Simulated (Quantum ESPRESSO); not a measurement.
Records of electronic-structure calculations.

```xyz
3
Lattice="3.739 0.000 0.000 -1.869 3.238 0.000 0.000 0.000 17.916" Properties=species:S:1:pos:R:3 subject="Monolayer T-ZrS2, strain +3 %: surface electronic structure" method="DFT, PBEsol, plane waves, ultrasoft GBRV pseudopotentials, scalar-relativistic" program="Quantum ESPRESSO 7.5" settings_of_one_run="cutoff 544.2 eV, 12×12×1 k-mesh, fd occupations, smearing width 0.02 eV, gbrv-pbesol-1.5, 20 bands, spectral half width 0.15 eV, supercell matrix ([1, 0, 0], [0, 1, 0], [0, 0, 1]), weights of the smooth orbitals' plane-wave coefficients, renormalised" notes="The affinity uses the Kohn–Sham gap, which is too small, so the true affinity is lower and the true ionisation potential usually higher." ionisation_potential="6.56 eV" electron_affinity_kohn_sham="5.18 eV"
S     0.000    2.159   10.349
Zr    0.000    0.000    8.958
S     1.869    1.079    7.567
```

Measured cost of this study's runs, whether or not they are used above (ZrS2, 3 atoms, cutoff 544.2 eV), on shared hosts:

| program | run | level | k-mesh | hardware | wall time |
| --- | --- | --- | --- | --- | --- |
| Quantum ESPRESSO's pw.x | relaxation of atoms | PBEsol+D3(BJ) | 6×6×1 | 4 MPI ranks of AMD EPYC 9R14 (Zen 4) | 54 s |
| Quantum ESPRESSO's pw.x | SCF | PBEsol | 12×12×1 | 4 MPI ranks of AMD EPYC 9R14 (Zen 4) | 20 s |
| Quantum ESPRESSO's pp.x and average.x | post-processing | PBEsol | 12×12×1 | 1 thread of AMD EPYC 9R14 (Zen 4) | 3.8 s |
| Quantum ESPRESSO's pw.x | bands at fixed density | PBEsol | – | 4 MPI ranks of AMD EPYC 9R14 (Zen 4) | 17 s |

Each time is that of one step. Some steps read the files of earlier runs, which need not all be listed here.

[Logs are printed without paths, hosts, clocks, repeated set-up lines and the standing remarks that a program may print on its own settings, such as how far it seeks lower states.]

[Hosts, paths, dates, database ids (printed as entryN), source tags and the programs' standing remarks are cut or masked in the printed files.]

[Maps of the electrostatic potential energy from the unnamed code leave out the sawtooth potential of an applied field or a dipole correction, so their vacuum need not be flat; work functions include it.]
